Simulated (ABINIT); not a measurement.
# CdS (Hawleyite): G0W0 with ABINIT, start to end, part 3 of 3

Wanted: ground state, empty states, screening and self-energy for CdS (Hawleyite).

ABINIT 10.8.3; LDA and many-body steps on it, plane waves. Known limits of the many-body steps: not at the basis limit; no spin-orbit coupling; coarse k mesh.

So far. Step 4 (Empty states on the mesh, 4×4×4 mesh, 275 bands): On this mesh the gap is 0.860 eV. Step 5 (Screening, 4×4×4 mesh, 251 bands, screening to 244.9 eV): Local fields lower ε∞ by 4 %. On a Γ-centred mesh this coarse the value itself is usually too large, while a short band sum pulls it down.

### 6. Self-energy, 4×4×4 mesh, 251 bands, screening to 244.9 eV

The self-energy is evaluated for the states that the input lists, and the levels follow from it, in one-shot runs by the linearised quasiparticle equation.

This step: G0W0 on LDA, plane waves, norm-conserving pseudopotentials.

Input file run.abi:

```
acell 3*1.0 Angstrom
rprim 
  -0.000000000000 2.916500000000 2.916500000000
  2.916500000000 -0.000000000000 2.916500000000
  2.916500000000 2.916500000000 -0.000000000000
ntypat 2
znucl 48 16
natom 2
typat 1 2
xred 
  0.000000000000 0.000000000000 0.000000000000
  0.250000000000 0.250000000000 0.250000000000
pp_dirpath "pseudos"
pseudos "Cd.upf, S.upf"
ecut 47
ngkpt 4 4 4
nshiftk 1
shiftk 0 0 0
kptopt 1
chksymbreak 0
istwfk *1
occopt 1
irdwfk 1
optdriver 4
nband 251
gwcalctyp 0
ecutsigx 47
symsigma 1
nkptgw 3
kptgw 
  0.0000000000 0.0000000000 0.0000000000
  0.5000000000 0.0000000000 0.0000000000
  0.5000000000 0.5000000000 0.0000000000
bdgw 
  11 17
  12 16
  12 15
ecuteps 9
irdscr 1
ppmodel 1
indata_prefix "in"
outdata_prefix "out"
tmpdata_prefix "tmp"
```

Run with:

```console
$ OMP_NUM_THREADS=1 mpirun -n 4 abinit run.abi > log
```

Numbers of over 12 decimals in the logs are rounded to 6 here.

The log of the run:

```text
.Version 10.8.3 of ABINIT. v10.8.2 released Aug 2026.

 Symmetries : space group F-4 3 m (#216); Bravais cF (face-center cubic)
[... echo of the input left out ...]
== DATASET  1 ==================================================================
-   mpi_nproc: 4, omp_nthreads: 1 (-1 if OMP is not activated)

--- !DatasetInfo
iteration_state: {dtset: 1, }
dimensions: {natom: 2, nkpt: 8, mband: 251, nsppol: 1, nspinor: 1, nspden: 1, mpw: 5180, }
cutoff_energies: {ecut:  47.0, pawecutdg:  -1.0, }
electrons: {nelect:   2.60000000E+01, charge:   0.00000000E+00, occopt:   1.00000000E+00, tsmear:   1.00000000E-02, }

 SIGMA: Calculation of the GW corrections

 Based on a program developped by R.W. Godby, V. Olevano, G. Onida, and L. Reining.
 Incorporated in ABINIT by V. Olevano, G.-M. Rignanese, and M. Torrent.
.Using double precision arithmetic ; gwpc =  8

[... cell and pseudopotentials left out ...]
--------------------------------------------------------------------------------

 ==== K-mesh for the wavefunctions ====
 Number of points in the irreducible wedge :     8
[... list of points left out ...]
 Together with 24 symmetry operations and time-reversal symmetry
 yields    64 points in the full Brillouin Zone.

 ==== Q-mesh for screening function ====
 Number of points in the irreducible wedge :     8
[... list of points left out ...]
 Together with 24 symmetry operations and time-reversal symmetry
 yields    64 points in the full Brillouin Zone.

 vcoul_init : cutoff-mode = AUXILIARY_FUNCTION
 q-points for optical limit:   1
     1)      0.000010    0.000020    0.000030
 setmesh: FFT mesh size selected  =    50x   50x   50
          total number of points  =       125000

 Number of electrons calculated from density =   26.0000; Expected =   26.0000
 average of density, n =  0.077653
 r_s =    1.4541
 omega_plasma =   26.8804 [eV]

 === KS Band Gaps ===
  >>>> For spin  1
   Minimum direct gap =   0.8603 [eV], located at k-point      :   0.0000  0.0000  0.0000
   Fundamental gap    =   0.8603 [eV], Top of valence bands at :   0.0000  0.0000  0.0000
                                       Bottom of conduction at :   0.0000  0.0000  0.0000
 SIGMA fundamental parameters:
 PLASMON POLE MODEL  1
 number of plane-waves for SigmaX                 5065
 number of plane-waves for SigmaC and W            411
 number of plane-waves for wavefunctions          5065
 number of bands                                   251
 number of independent spin polarizations            1
 number of spinorial components                      1
 number of k-points in IBZ                           8
 number of q-points in IBZ                           8
 number of symmetry operations                      24
 number of k-points in BZ                           64
 number of q-points in BZ                           64
 number of frequencies for dSigma/dE                 9
 frequency step for dSigma/dE [eV]                0.25
 number of omega for Sigma on real axis              0
 max omega for Sigma on real axis  [eV]           0.00
 zcut for avoiding poles [eV]                     0.10

 EPSILON^-1 parameters (SCR file):
 dimension of the eps^-1 matrix on file            411
 dimension of the eps^-1 matrix used               411
 number of plane-waves for wavefunctions          5065
 number of bands                                   251
 number of q-points in IBZ                           8
 number of frequencies                               2
 number of real frequencies                          1
 number of imag frequencies                          1

 matrix elements of self-energy operator (all in [eV])

 Perturbative Calculation

--- !SelfEnergy_ee
iteration_state: {dtset: 1, }
kpoint     : [   0.000,    0.000,    0.000, ]
spin       : 1
KS_gap     :    0.860
QP_gap     :    2.124
Delta_QP_KS:    1.264
data: !SigmaeeData |
     Band     E0 <VxcDFT>   SigX SigC(E0)      Z dSigC/dE  Sig(E)    E-E0       E
       11   4.103 -15.269 -18.337   1.828   0.776  -0.289 -16.231  -0.962   3.142
       12   4.103 -15.269 -18.337   1.828   0.776  -0.289 -16.231  -0.962   3.142
       13   4.103 -15.269 -18.337   1.828   0.776  -0.289 -16.231  -0.962   3.142
       14   4.963 -11.104  -6.830  -3.900   0.807  -0.239 -10.802   0.302   5.265
       15  10.438 -11.032  -5.847  -4.526   0.805  -0.242 -10.502   0.530  10.968
       16  10.438 -11.032  -5.847  -4.526   0.805  -0.242 -10.502   0.530  10.968
       17  10.438 -11.032  -5.847  -4.526   0.805  -0.242 -10.502   0.530  10.968

--- !SelfEnergy_ee
iteration_state: {dtset: 1, }
kpoint     : [   0.500,    0.000,    0.000, ]
spin       : 1
KS_gap     :    3.528
QP_gap     :    4.937
Delta_QP_KS:    1.410
data: !SigmaeeData |
     Band     E0 <VxcDFT>   SigX SigC(E0)      Z dSigC/dE  Sig(E)    E-E0       E
       12   3.334 -14.313 -17.533   1.978   0.775  -0.290 -15.276  -0.962   2.372
       13   3.334 -14.313 -17.533   1.978   0.775  -0.290 -15.276  -0.962   2.372
       14   6.862 -11.424  -6.731  -4.139   0.807  -0.239 -10.977   0.447   7.309
       15  10.924 -11.000  -5.880  -4.547   0.804  -0.243 -10.539   0.461  11.386
       16  10.924 -11.000  -5.880  -4.547   0.804  -0.243 -10.539   0.461  11.386

--- !SelfEnergy_ee
iteration_state: {dtset: 1, }
kpoint     : [   0.500,    0.500,    0.000, ]
spin       : 1
KS_gap     :    5.233
QP_gap     :    6.417
Delta_QP_KS:    1.184
data: !SigmaeeData |
     Band     E0 <VxcDFT>   SigX SigC(E0)      Z dSigC/dE  Sig(E)    E-E0       E
       12   2.182 -12.935 -16.386   2.197   0.772  -0.296 -13.902  -0.967   1.215
       13   2.182 -12.935 -16.386   2.197   0.772  -0.296 -13.902  -0.967   1.215
       14   7.415  -9.786  -5.664  -3.858   0.818  -0.222  -9.570   0.217   7.632
       15   8.253 -12.239  -7.445  -4.203   0.803  -0.246 -11.764   0.474   8.727

== END DATASET(S) ==============================================================
================================================================================

 -outvars: echo values of variables after computation  --------
           etotal      0.0000000000E+00
            nband         251
             nkpt           8
          spgroup         216
 [... the other variables as echoed above ...]

 Calculation completed.
```

Run time: 93 s. Hardware: 4 MPI ranks of Arm Neoverse V1, shared host; peak memory 2.4 GiB; 6.2 min of CPU time.

Numbers from this step:

```yaml
g0w0_gap_on_the_points_computed: 2.123 eV
starting_gap_on_the_mesh: 0.8602 eV
k_of_the_valence_top: 0, 0, 0
k_of_the_conduction_bottom: 0, 0, 0
z_at_the_valence_top: 0.776
z_at_the_conduction_bottom: 0.807
least_direct_g0w0_gap_on_the_computed_points: 2.123 eV
```

The gap on the mesh goes from 0.86 eV to 2.12 eV, a correction of +1.26 eV.

Limits: finite bands, cutoff and mesh; no spin-orbit coupling; coarse k mesh. v1 is the top filled band, c1 the lowest empty one. Levels before and after the correction, in eV, zero at the valence-band top of each column:

|  | conduction bottom | valence top |
| --- | --- | --- |
| Kohn-Sham | 0.86 | 0.00 |
| G0W0 | 2.12 | 0.00 |

|  | level | energy (eV) |
| --- | --- | --- |
| Kohn-Sham | Γ v3-v1 | 0.000 |
| Kohn-Sham | Γ c1 | 0.860 |
| Kohn-Sham | Γ c2-c4 | 6.335 |
| G0W0 | Γ v3-v1 | 0.000 |
| G0W0 | Γ c1 | 2.123 |
| G0W0 | Γ c2-c4 | 7.826 |

### 7. Where the time went

Times are wall times on 4 MPI ranks of Arm Neoverse V1, shared host, good to a factor of about two.

| step | time | share | memory (GiB) |
| --- | --- | --- | --- |
| ground state | 21 s | 4 % | 0.36 |
| bands along the symmetry lines | 29 s | 5 % | 0.36 |
| empty states on the mesh | 3.5 min | 37 % | 0.53 |
| screening | 3.4 min | 37 % | 2.3 |
| self-energy | 93 s | 17 % | 2.4 |

### 8. Summary of results

| Property | Result |
| --- | --- |
| LDA gap | 0.86 eV, direct |
| G0W0 gap on the mesh | 2.12 eV |
| GW settings | 4×4×4 mesh, 251 bands, screening to 244.9 eV, Godby-Needs plasmon pole |
| known limits | not at the basis limit; no spin-orbit coupling; coarse k mesh |

G0W0 moves the gap on the mesh from 0.86 eV to 2.12 eV (+1.26 eV), with Z of 0.78 and 0.81 at the edges. Local fields lower the RPA ε∞ on this mesh from 19.36 to 18.50; a Γ-centred mesh this coarse tends to raise both, most where the direct gap is narrow, while a short band sum lowers them. Only 3 of the mesh's irreducible points were corrected, so a valley elsewhere could overtake. Against experiment, by G0W0@LDA: the gap of 2.12 eV lies −0.30 eV from the measured 2.42 eV (optical, 1995). An exciton line or allowed optical edge lies below the quasiparticle gap by the binding energy; a forbidden edge can push the onset above it. The calculation has static nuclei and no excitons; a measured gap holds zero-point and thermal motion, which mostly lowers it. Bands and cutoff are finite, so the gap is not at the basis limit. The miss can reach some tenths of an eV and take either sign; the mesh is an error of its own. In the G0W0 run levels were corrected at 3 k points alone, so a gap called «on the mesh» is the least over those, and an edge elsewhere would be missed. The 4×4×4 mesh is coarse for this cell, which bears on the long-range parts of exchange and screening. The many-body steps are scalar-relativistic: spin-orbit coupling is not in them.

[Paths, hosts, dates, memory and timing lines, banners, echoed tables and standing remarks are left out of the program output.]

[Logs are printed without paths, hosts, clocks, repeated set-up lines and the standing remarks that a program may print on its own settings, such as how far it seeks lower states.]

[Runs of the session that timed out or met a known fault of the program may be left out.]

[Hosts, paths, dates, database ids (printed as entryN), source tags and the programs' standing remarks are cut or masked in the printed files.]

[G0W0 gaps are taken among the corrected bands and points alone; a level outside them can change the order at an edge.]

[Where the unnamed code stands beside ABINIT at settings called matched, ABINIT's density can come from a denser mesh and the files from another edition; pairs whose starting gaps differed by over 0.03 eV were left out, so agreement reads better than it is.]
